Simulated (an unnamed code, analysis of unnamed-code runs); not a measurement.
# Migration in Li3As (P6_3/mmc): H_i hop between interstitial places, charge +1

Aim: the barrier of one jump in Li3As (P6_3/mmc) at charge +1: H_i hop between interstitial places. The model is a cell of 32 host atoms with 1 H put in; H is the atom that moves.

Method: plane-wave PAW DFT, PBEsol; nudged elastic band between two relaxed defect structures at fixed charge in a uniform background, in the unnamed code.

## 1. The starting structure

The cell holds 33 atoms: 24 Li, 8 As and 1 H. Cell: a = 10.769 Å, b = 10.769 Å, c = 8.859 Å, α = 128.8°, β = 128.8°, γ = 88.3°. It derives from Li3As (space group P6_3/mmc). Nearest the centre at fractional (0.501, 0.523, 0.066): H33 at 1.03 Å, Li5 at 1.65 Å, Li4 at 2.27 Å, Li22 at 2.37 Å, Li16 at 2.38 Å, Li24 at 2.38 Å, As32 at 2.70 Å, Li13 at 2.85 Å. The cell carries charge +1.

The cell's shortest repeat is 8.7 Å.

## 2. Relaxation of the start point, charge +1

The ends come first: from an unrelaxed start the top is counted from too high an energy, and the barrier comes out too low. Small random displacements break the symmetry of the ideal sites, so that the defect can distort if it gains by it. The charge of +1 is set by the electron count, and a uniform background keeps the cell neutral.

qp1.start/input.yaml reads:

```yaml
crystal:
  lattice:
    - [-6.49354879, 3.7490522, 7.72919095]
    - [6.49354879, -3.7490522, 7.72919095]
    - [2.1645163, 3.74905214, -7.72919095]
  atoms:
    - { symbol: Li, position: [0.125, 0.125, 0.0] }
    - { symbol: Li, position: [0.125, 0.625, 0.5] }
    - { symbol: Li, position: [0.625, 0.125, 0.5] }
    - { symbol: Li, position: [0.625, 0.625, 0.0] }
    - { symbol: Li, position: [0.375, 0.375, 0.0] }
    - { symbol: Li, position: [0.375, 0.875, 0.5] }
    - { symbol: Li, position: [0.875, 0.375, 0.5] }
    - { symbol: Li, position: [0.875, 0.875, 0.0] }
    - { symbol: Li, position: [0.1256507, 0.45898404, 0.0] }
    - { symbol: Li, position: [0.1256507, 0.95898404, 0.5] }
    - { symbol: Li, position: [0.6256507, 0.45898404, 0.5] }
    - { symbol: Li, position: [0.6256507, 0.95898404, 0.0] }
    - { symbol: Li, position: [0.20898404, 0.3756507, 0.5] }
    - { symbol: Li, position: [0.20898404, 0.8756507, 0.0] }
    - { symbol: Li, position: [0.70898404, 0.3756507, 0.0] }
    - { symbol: Li, position: [0.70898404, 0.8756507, 0.5] }
    - { symbol: Li, position: [0.3743493, 0.04101596, 0.0] }
    - { symbol: Li, position: [0.3743493, 0.54101596, 0.5] }
    - { symbol: Li, position: [0.8743493, 0.04101596, 0.5] }
    - { symbol: Li, position: [0.8743493, 0.54101596, 0.0] }
    - { symbol: Li, position: [0.29101596, 0.1243493, 0.5] }
    - { symbol: Li, position: [0.29101596, 0.6243493, 0.0] }
    - { symbol: Li, position: [0.79101596, 0.1243493, 0.0] }
    - { symbol: Li, position: [0.79101596, 0.6243493, 0.5] }
    - { symbol: As, position: [0.45833333, 0.29166667, 0.5] }
    - { symbol: As, position: [0.45833333, 0.79166667, 0.0] }
    - { symbol: As, position: [0.95833333, 0.29166667, 0.0] }
    - { symbol: As, position: [0.95833333, 0.79166667, 0.5] }
    - { symbol: As, position: [0.04166667, 0.20833333, 0.5] }
    - { symbol: As, position: [0.04166667, 0.70833333, 0.0] }
    - { symbol: As, position: [0.54166667, 0.20833333, 0.0] }
    - { symbol: As, position: [0.54166667, 0.70833333, 0.5] }
    - { symbol: H, position: [0.421245, 0.421245, 0.842491] }
total_charge: 1
basis:
  ecutwfc: 420
  xc_grid: 2
hamiltonian:
  xc: pbesol
kpoints:
  mp_grid: { grid: [1, 1, 1] }
scf:
  occupations: { method: fixed }
  max_iter: 80
output:
  forces: true
relax:
  f_tol: 0.02
  max_steps: 70
  random_displacement: { amplitude: 0.03, seed: 8250 }
```

On the command line:

```
> dft run input.yaml --threads 4 --pin off --max-ram 7536MiB --backend cpu --events-out ev --progress --plain --runs-dir out
```

Numbers of over 12 decimals in the logs are rounded to 6 here.

The program printed:

```text
[... repeated set-up lines and file paths are left out, and long positions are rounded to six places ...]
The last accepted step is kept in <dir> (removed where the run ends without a failure and the disk answers)
Engine: dft, x86_64-unknown-linux-gnu
Pseudopotentials: kind: paw
Pseudopotential: Li, paw, valence charge 3, recommended cutoff 420 eV (normal), Li.paw
Pseudopotential: As, paw, valence charge 15, recommended cutoff 420 eV (normal), As.paw
Pseudopotential: H, paw, valence charge 1, recommended cutoff 420 eV (normal), H.paw
Functional definition: PBEsol
  exchange = pbesol_x
  correlation = pbesol_c
Crystal: 33 atoms, lattice volume = 501.772 Å³
Basis set: ecut = 420 eV, 9799 PW (Γ), exchange–correlation on 144×144×120 points (8 copies of the dense FFT grid, shifted against one another)
Bands: 129, of which v1, the nominal top of the filled ones, is band 96 counted from 1 (95 counted from 0)
Symmetry: 1 space group operations
k-points: 1
Non-local potential: Li, projectors of the file, l = 0: 3, l = 1: 2, l = 2: 1
Non-local potential: As, projectors of the file, l = 0: 2, l = 1: 2, l = 2: 3, l = 3: 1
Non-local potential: H, projectors of the file, l = 0: 2, l = 1: 1
PAW form: soft (Blöchl's): semilocal exchange-correlation on the pseudo side does not see the compensation charge
PAW frozen core: As, regenerated for the run's functional, and the local potential with it (the file was generated under x = pbe(κ = 0.804, μ = 0.219515), c = pbe(β = 0.066725))
PAW one-centre angular grid: Li, 110 points (default); XC on 64 Gauss nodes
PAW one-centre angular grid: As, 590 points (default); XC on 64 Gauss nodes
PAW one-centre angular grid: H, 110 points (default); XC on 64 Gauss nodes
Initial density: superposition of atomic densities (neutral atoms scaled as one to the charged cell's electrons: chi_scale 0, normalization atom), corrected by the library's trained network
Initial wavefunctions: pseudopotential atomic-orbital guess
Functional: x = pbesol(κ = 0.804, μ = 0.123457), c = pbesol(β = 0.046)
SCF iter   1: F=—  HF=-43413.511693 eV  |F-HF|=—  |Δ(HF+E_count)|=         —  Δρ=1.25e-2  dr2=1.44e0  ethr=1.77e-3  ⟨swp⟩=5.0  Hψ=367  notcnv=0  defer=30
preconditioner: auto → Resta (q_TF=auto, 2.325 Å⁻¹)  ε∞=3.2  [insulator: Δε(μ)=0.071 eV  Ē_g=9.038 eV  n_scr=102 (ndim 8)  ℏωp=13.3 eV  f_vac=0.000  ε∞_Penn≈3.2]
SCF iter   2: F=—  HF=-43413.128006 eV  |F-HF|=—  |Δ(HF+E_count)|=   3.84e-1  Δρ=9.68e-3  dr2=8.00e-1  ethr=7.52e-4  ⟨swp⟩=3.0  Hψ=159  notcnv=0  defer=28
SCF iter   3: F=—  HF=-43413.079271 eV  |F-HF|=—  |Δ(HF+E_count)|=   4.87e-2  Δρ=6.75e-3  dr2=3.65e-1  ethr=4.17e-4  ⟨swp⟩=2.0  Hψ=130  notcnv=0  defer=30
SCF iter   4: F=—  HF=-43413.006529 eV  |F-HF|=—  |Δ(HF+E_count)|=   7.27e-2  Δρ=4.55e-3  dr2=1.32e-1  ethr=1.90e-4  ⟨swp⟩=2.0  Hψ=140  notcnv=0  defer=30
SCF iter   5: F=—  HF=-43412.982616 eV  |F-HF|=—  |Δ(HF+E_count)|=   2.39e-2  Δρ=7.72e-3  dr2=4.15e-1  ethr=6.86e-5  ⟨swp⟩=2.0  Hψ=107  notcnv=0  defer=31  recentre
SCF iter   6: F=—  HF=-43412.995308 eV  |F-HF|=—  |Δ(HF+E_count)|=   1.27e-2  Δρ=4.07e-3  dr2=1.35e-1  ethr=6.86e-5  ⟨swp⟩=2.0  Hψ=104  notcnv=0  defer=29
SCF iter   7: F=—  HF=-43412.985970 eV  |F-HF|=—  |Δ(HF+E_count)|=   9.34e-3  Δρ=3.44e-3  dr2=9.73e-2  ethr=6.86e-5  ⟨swp⟩=1.0  Hψ=103  notcnv=0  defer=26
SCF iter   8: F=—  HF=-43412.981971 eV  |F-HF|=—  |Δ(HF+E_count)|=   4.00e-3  Δρ=7.62e-3  dr2=4.40e-1  ethr=5.07e-5  ⟨swp⟩=1.0  Hψ=103  notcnv=0  defer=26  recentre
SCF iter   9: F=—  HF=-43412.985989 eV  |F-HF|=—  |Δ(HF+E_count)|=   4.02e-3  Δρ=3.74e-3  dr2=9.50e-2  ethr=5.07e-5  ⟨swp⟩=1.0  Hψ=103  notcnv=0  defer=26
SCF iter  10: F=—  HF=-43412.985218 eV  |F-HF|=—  |Δ(HF+E_count)|=   7.71e-4  Δρ=3.44e-3  dr2=8.45e-2  ethr=4.95e-5  ⟨swp⟩=1.0  Hψ=103  notcnv=0  defer=26
[...]
automatic band count: iteration 11 solves 120 bands in place of 129: the levels show a gap, and the empty bands left out lie too high to hold charge; the band table lists the bands solved (type scf.n_extra_bands for more)
[...]
automatic band count: iteration 12 solves 129 bands in place of 120: the levels no longer show a gap clear of their residuals, so the SCF keeps every band
[...]
SCF iter  71: F=—  HF=-43412.976275 eV  |F-HF|=—  |Δ(HF+E_count)|=   6.45e-6  Δρ=2.91e-3  dr2=6.31e-2  ethr=3.14e-5  ⟨swp⟩=1.0  Hψ=103  notcnv=0  defer=26
SCF iter  72: F=—  HF=-43412.976256 eV  |F-HF|=—  |Δ(HF+E_count)|=   1.90e-5  Δρ=2.86e-3  dr2=6.15e-2  ethr=3.14e-5  ⟨swp⟩=1.0  Hψ=103  notcnv=0  defer=26
SCF iter  73: F=—  HF=-43412.976231 eV  |F-HF|=—  |Δ(HF+E_count)|=   2.56e-5  Δρ=5.69e-3  dr2=2.26e-1  ethr=3.14e-5  ⟨swp⟩=1.0  Hψ=103  notcnv=0  defer=26  recentre
SCF iter  74: F=—  HF=-43412.976240 eV  |F-HF|=—  |Δ(HF+E_count)|=   9.23e-6  Δρ=2.85e-3  dr2=6.11e-2  ethr=3.14e-5  ⟨swp⟩=1.0  Hψ=103  notcnv=0  defer=26
SCF iter  75: F=—  HF=-43412.976229 eV  |F-HF|=—  |Δ(HF+E_count)|=   1.07e-5  Δρ=2.87e-3  dr2=6.17e-2  ethr=3.14e-5  ⟨swp⟩=1.0  Hψ=103  notcnv=0  defer=26
SCF iter  76: F=—  HF=-43412.976234 eV  |F-HF|=—  |Δ(HF+E_count)|=   5.11e-6  Δρ=2.96e-3  dr2=6.47e-2  ethr=3.14e-5  ⟨swp⟩=1.0  Hψ=103  notcnv=0  defer=26
SCF iter  77: F=—  HF=-43412.976212 eV  |F-HF|=—  |Δ(HF+E_count)|=   2.17e-5  Δρ=3.01e-3  dr2=6.65e-2  ethr=3.14e-5  ⟨swp⟩=1.0  Hψ=103  notcnv=0  defer=26
SCF iter  78: F=—  HF=-43412.976559 eV  |F-HF|=—  |Δ(HF+E_count)|=   3.46e-4  Δρ=7.50e-3  dr2=4.24e-1  ethr=3.14e-5  ⟨swp⟩=1.0  Hψ=236  notcnv=0  recentre
SCF iter  79: F=—  HF=-43412.976446 eV  |F-HF|=—  |Δ(HF+E_count)|=   1.13e-4  Δρ=7.49e-3  dr2=4.23e-1  ethr=3.14e-5  ⟨swp⟩=1.0  Hψ=236  notcnv=0
SCF iter  80: F=—  HF=-43412.976407 eV  |F-HF|=—  |Δ(HF+E_count)|=   3.90e-5  Δρ=2.85e-3  dr2=6.10e-2  ethr=3.14e-5  ⟨swp⟩=1.0  Hψ=236  notcnv=0
Error: did not converge after 80 iterations: dr2 = 6.10e-2 (threshold 1.00e-5), under the density mixer `msr1`, which `scf.mixing.algorithm: auto` chose by the deck's other keys (type `scf.mixing.algorithm: msr1` to keep it); [...]
```

It took 44 s on 4 threads of AMD EPYC 7R43, shared host; peak memory 0.63 GiB.

Reading the cycles: dr2 is the Hartree energy of the density residual (eV), the measure of convergence; HF is the Harris–Foulkes estimate of the energy, which meets the free energy F at convergence.

Residual by cycle:

cycle, log10 residual and a bar from the least value:
```
        1        0.2 ##############################
        8       -0.4 ###################
       15       -1.2 #
       23       -1.2 
       30       -1.2 
       37       -1.2 
       44       -1.1 ###
       51       -1.0 #####
       58       -1.0 #####
       66       -1.2 #
       73       -0.6 ############
       80       -1.2
```

No converged result was reached; the numbers in the log don't describe the system.

After 80 cycles the residual stands at 0.061, against 0.43 at cycle 41 and a least value of 0.060. The cap of 80 cycles in the input ended the loop.

The program's message: “Error: did not converge after 80 iterations: dr2 = 6.10e-2 (threshold 1.00e-5), under the density mixer `msr1`, which `scf.mixing.algorithm: auto` chose by the deck's other keys (type `scf.mixing.algo …”

## 3. Relaxation of the start point, charge +1

A barrier is counted from a minimum, so both ends are relaxed first. Small random displacements break the symmetry of the ideal sites, so that the defect can distort if it gains by it. The charge of +1 is set by the electron count, and a uniform background keeps the cell neutral. A width of 0.01 eV lets levels that lie close at the Fermi energy share an electron.

qp1.start_smeared/input.yaml reads:

```yaml
crystal:
  lattice:
    - [-6.49354879, 3.7490522, 7.72919095]
    - [6.49354879, -3.7490522, 7.72919095]
    - [2.1645163, 3.74905214, -7.72919095]
  atoms:
    - { symbol: Li, position: [0.125, 0.125, 0.0] }
    - { symbol: Li, position: [0.125, 0.625, 0.5] }
[... 1 atom line left out ...]
    - { symbol: Li, position: [0.625, 0.625, 0.0] }
    - { symbol: Li, position: [0.375, 0.375, 0.0] }
[... 7 atom lines left out ...]
    - { symbol: Li, position: [0.20898404, 0.3756507, 0.5] }
[... 1 atom line left out ...]
    - { symbol: Li, position: [0.70898404, 0.3756507, 0.0] }
    - { symbol: Li, position: [0.70898404, 0.8756507, 0.5] }
[... 4 atom lines left out ...]
    - { symbol: Li, position: [0.29101596, 0.1243493, 0.5] }
    - { symbol: Li, position: [0.29101596, 0.6243493, 0.0] }
[... 1 atom line left out ...]
    - { symbol: Li, position: [0.79101596, 0.6243493, 0.5] }
[... 4 atom lines left out ...]
    - { symbol: As, position: [0.04166667, 0.20833333, 0.5] }
[... 1 atom line left out ...]
    - { symbol: As, position: [0.54166667, 0.20833333, 0.0] }
    - { symbol: As, position: [0.54166667, 0.70833333, 0.5] }
    - { symbol: H, position: [0.421245, 0.421245, 0.842491] }
total_charge: 1
basis:
  ecutwfc: 420
  xc_grid: 2
hamiltonian:
  xc: pbesol
kpoints:
  mp_grid: { grid: [1, 1, 1] }
scf:
  occupations: { method: fermi_dirac, width: 0.01 }
  max_iter: 80
output:
  forces: true
relax:
  f_tol: 0.02
  max_steps: 70
  random_displacement: { amplitude: 0.03, seed: 8250 }
```

The program printed:

```text
[...]
Crystal: 33 atoms, lattice volume = 501.772 Å³
Basis set: ecut = 420 eV, 9799 PW (Γ), exchange–correlation on 144×144×120 points (8 copies of the dense FFT grid, shifted against one another)
Bands: 129, of which v1, the nominal top of the filled ones, is band 96 counted from 1 (95 counted from 0)
Symmetry: 1 space group operations
k-points: 1
[...]
SCF iter   1: F=—  HF=-43413.513307 eV  |F-HF|=—  |Δ(HF+E_count)|=         —  Δρ=1.23e-2  dr2=1.40e0  ethr=1.77e-3  ⟨swp⟩=8.0  Hψ=585  notcnv=0  defer=10
[...]
SCF iter   9: F=-43413.000790 eV  HF=-43413.000790 eV  |F-HF|=4.17e-7  |Δ(HF+E_count)|=   2.56e-7  Δρ=1.23e-5  dr2=1.06e-6  ethr=5.21e-9  ⟨swp⟩=3.0  Hψ=303  notcnv=0
SCF 1 converged in 9 iterations: F = -43413.000790 eV  dr2 = 1.06e-6
[...]
- { symbol: Li, position: [0.620390, 0.611581, -0.005600] }
    - { symbol: Li, position: [0.385959, 0.389851, -0.005025] }
    - { symbol: Li, position: [0.372135, 0.872243, 0.496570] }
    - { symbol: Li, position: [0.870620, 0.370667, 0.494801] }
    - { symbol: Li, position: [0.869896, 0.868211, -0.004751] }
[...]
- { symbol: Li, position: [0.298224, 0.126543, 0.504923] }
    - { symbol: Li, position: [0.296487, 0.619075, -0.005266] }
    - { symbol: Li, position: [0.800106, 0.122318, -0.004728] }
    - { symbol: Li, position: [0.790488, 0.617398, 0.488790] }
    - { symbol: As, position: [0.445481, 0.289325, 0.483245] }
    - { symbol: As, position: [0.450373, 0.801662, -0.003691] }
    - { symbol: As, position: [0.949578, 0.306037, -0.002801] }
    - { symbol: As, position: [0.956379, 0.800260, 0.505420] }
    - { symbol: As, position: [0.033356, 0.189520, 0.486217] }
    - { symbol: As, position: [0.053202, 0.703887, -0.004241] }
    - { symbol: As, position: [0.546996, 0.200195, -0.003964] }
    - { symbol: As, position: [0.542617, 0.698283, 0.503898] }
    - { symbol: H, position: [0.479145, 0.522111, 0.993291] }
[key lines of the parts left out:]
SCF converged after 6 iterations
Free energy (F): -43413.690491 eV
Fermi energy:    4.468111 eV
```

It took 5.5 min on 4 threads; peak memory 0.68 GiB; 2.6 min of CPU time.

The steps of the relaxation:

```csv
step,energy less that of the first step (eV),largest force component (eV/Å)
1,0.0000,0.5549
2,-0.4930,0.3010
3,-0.5829,0.1129
4,-0.5817,0.2057
5,-0.6084,0.0779
6,-0.6401,0.1527
7,-0.6445,0.1525
8,-0.6052,0.3401
9,-0.6619,0.0209
10,-0.6625,0.0146
11,-0.6630,0.0114
12,-0.6638,0.0345
13,-0.6626,0.0560
14,-0.6675,0.0247
15,-0.6719,0.0411
16,-0.6776,0.0364
17,-0.6765,0.1004
18,-0.6861,0.0293
19,-0.6876,0.0419
20,-0.6893,0.0266
21,-0.6897,0.0195
```

Relaxation steps 4, 8, 13, 17 were tried and not accepted.

The atoms that moved most (Å, from the sites as typed, ahead of the random displacement, the mean shift of all atoms taken out):

```csv
atom,dx,dy,dz,length
H33,0.603,0.404,0.066,0.729
Li16,-0.363,-0.250,-0.162,0.469
Li13,0.015,0.390,-0.160,0.421
Li5,0.012,-0.033,0.242,0.245
As27,0.142,-0.097,0.069,0.185
As30,-0.115,0.044,0.092,0.154
As26,0.107,-0.081,0.048,0.142
As29,-0.100,-0.012,-0.099,0.141
```

Final coordinates:

```xyz
33
Lattice="-6.4935 3.7491 7.7292 6.4935 -3.7491 7.7292 2.1645 3.7491 -7.7292" Properties=species:S:1:pos:R:3 pbc="T T T"
Li    0.0418   -0.0508    1.8126
Li    4.3160   -0.0037    1.9305
Li   -2.1847    3.7387    1.9259
Li   -0.0693    0.0120    9.5654
Li    0.0144   -0.0334    6.0352
Li    4.3223   -0.0133    5.7799
Li   -2.1755    3.7294    5.7697
Li   -0.0212   -0.0115   13.4709
Li    2.0707   -1.2167    4.5176
Li    6.5392   -1.2084    4.4922
Li   -0.0318    2.4028    4.4908
Li    2.1195   -1.2478   12.2410
Li    2.1811    1.6394    0.4904
Li    4.3742   -2.5437    8.4109
Li   -2.0730    1.1793    8.3813
Li    1.8037    1.0000    8.2172
Li   -2.1312    1.2103    3.2631
Li    2.2266    1.2025    3.1532
Li   -4.2806    4.9311    3.1510
Li   -2.1713    1.2367   11.0384
Li   -0.0219    2.5366   -0.6195
Li    2.0833   -1.2291    7.1173
Li   -4.4115    2.5233    7.1661
Li   -0.0660    2.4814    7.1039
As    0.0320    2.3972    1.9444
As    2.2731   -1.3308    9.7058
As   -4.1849    2.4022    9.7265
As    0.0802    2.4801    9.6709
As    2.0665    1.2374   -2.0354
As    4.2161   -2.4553    5.8845
As   -2.2605    1.2853    5.8058
As    2.1015    1.3055    5.6964
H     2.4290    3.5628    0.0616
```

Neighbours of H33 at the end:

```csv
atom,distance (Å)
Li5,1.780
Li4,1.817
Li13,1.986
Li16,1.990
Li22,2.202
Li21,2.743
Li15,2.771
Li24,2.774
```

Read from the output:

```
free energy                                                                                       : -43413.6905 eV
largest move from the ideal geometry of this structure, a common shift of the far atoms taken out : 0.7497 Å
```

The relaxation gained 0.690 eV and ended with a largest force component of 0.020 eV/Å.

## 4. Relaxation of the end point, charge +1

The end point is relaxed in the same cell and settings, so that the two energies compare.

qp1.end/input.yaml, as its differences from qp1.start_smeared/input.yaml of step 3:

```diff
@@ -26,3 +26,3 @@
     - { symbol: As, position: [0.54166667, 0.70833333, 0.5] }
-    - { symbol: H, position: [0.421245, 0.421245, 0.842491] }
+    - { symbol: H, position: [0.5808, 0.6255, 1.2886] }
 total_charge: 1
```

The program printed:

```text
[...]
Crystal: 33 atoms, lattice volume = 501.772 Å³
Basis set: ecut = 420 eV, 9799 PW (Γ), exchange–correlation on 144×144×120 points (8 copies of the dense FFT grid, shifted against one another)
Bands: 129, of which v1, the nominal top of the filled ones, is band 96 counted from 1 (95 counted from 0)
Symmetry: 1 space group operations
k-points: 1
[...]
SCF iter   1: F=—  HF=-43413.878144 eV  |F-HF|=—  |Δ(HF+E_count)|=         —  Δρ=1.32e-2  dr2=1.99e0  ethr=1.77e-3  ⟨swp⟩=7.0  Hψ=546  notcnv=0  defer=22
[...]
SCF iter   8: F=-43413.183147 eV  HF=-43413.183147 eV  |F-HF|=9.81e-8  |Δ(HF+E_count)|=   2.18e-6  Δρ=7.16e-6  dr2=5.68e-7  ethr=5.21e-9  ⟨swp⟩=4.0  Hψ=304  notcnv=0
SCF 1 converged in 8 iterations: F = -43413.183147 eV  dr2 = 5.68e-7
[...]
- { symbol: Li, position: [0.619837, 0.627281, -7.239426024492103e-5] }
    - { symbol: Li, position: [0.358919, 0.338173, -0.030440] }
    - { symbol: Li, position: [0.379637, 0.871639, 0.497876] }
    - { symbol: Li, position: [0.891619, 0.384733, 0.506857] }
    - { symbol: Li, position: [0.883176, 0.870761, 0.000522] }
[...]
- { symbol: Li, position: [0.292322, 0.123118, 0.495964] }
    - { symbol: Li, position: [0.288941, 0.624308, -0.004770] }
    - { symbol: Li, position: [0.797019, 0.126820, 0.006289] }
    - { symbol: Li, position: [0.806956, 0.629072, 0.513263] }
    - { symbol: As, position: [0.451826, 0.300086, 0.496648] }
    - { symbol: As, position: [0.454233, 0.797319, 0.007534] }
    - { symbol: As, position: [0.954050, 0.298567, 0.002499] }
    - { symbol: As, position: [0.952460, 0.796367, 0.499400] }
    - { symbol: As, position: [0.036375, 0.196314, 0.493023] }
    - { symbol: As, position: [0.050928, 0.705724, 0.002202] }
    - { symbol: As, position: [0.549939, 0.197277, 0.007209] }
    - { symbol: As, position: [0.555896, 0.705686, 0.488777] }
    - { symbol: H, position: [0.546511, 0.616982, 1.256521] }
[key lines of the parts left out:]
SCF converged after 6 iterations
Free energy (F): -43413.864091 eV
Fermi energy:    5.162473 eV
```

Wall time 6.4 min (4 threads); peak memory 0.65 GiB; 82 s of CPU time.

Step by step:

```csv
step,energy less that of the first step (eV),largest force component (eV/Å)
1,0.0000,0.8724
2,-0.5173,0.6618
3,-0.3241,2.7387
4,-0.6476,0.0868
5,-0.6621,0.0652
6,-0.6739,0.0380
7,-0.6779,0.0381
8,-0.6624,0.0957
9,-0.6803,0.0242
10,-0.6791,0.0649
11,-0.6809,0.0126
```

Relaxation steps 3, 8, 10 were tried and not accepted.

The atoms that moved most (Å, from the sites as typed, ahead of the random displacement, the mean shift of all atoms taken out):

```csv
atom,dx,dy,dz,length
Li12,0.328,0.216,-0.142,0.418
Li5,-0.203,-0.036,-0.170,0.267
H33,0.096,-0.217,-0.079,0.250
As32,-0.136,0.021,0.180,0.227
Li16,0.109,-0.020,0.146,0.183
Li11,-0.157,0.092,-0.001,0.182
As31,-0.112,0.100,-0.073,0.167
Li7,-0.032,0.052,0.155,0.166
```

Neighbours of H33 at the end:

```csv
atom,distance (Å)
As32,1.562
Li5,1.984
Li16,2.043
Li24,2.172
Li22,2.287
Li4,2.893
As28,3.316
Li11,3.344
```

Read from the output:

- free energy: -43413.8641 eV
- largest move from the ideal geometry of this structure, a common shift of the far atoms taken out: 0.3963 Å

The relaxation gained 0.681 eV and ended with a largest force component of 0.013 eV/Å. The end lies 0.174 eV below the start.

(Continued in part 2 of 3.)

[Logs are printed without paths, hosts, clocks, repeated set-up lines and the standing remarks that a program may print on its own settings, such as how far it seeks lower states.]

[Hosts, paths, dates, database ids (printed as entryN), source tags and the programs' standing remarks are cut or masked in the printed files.]
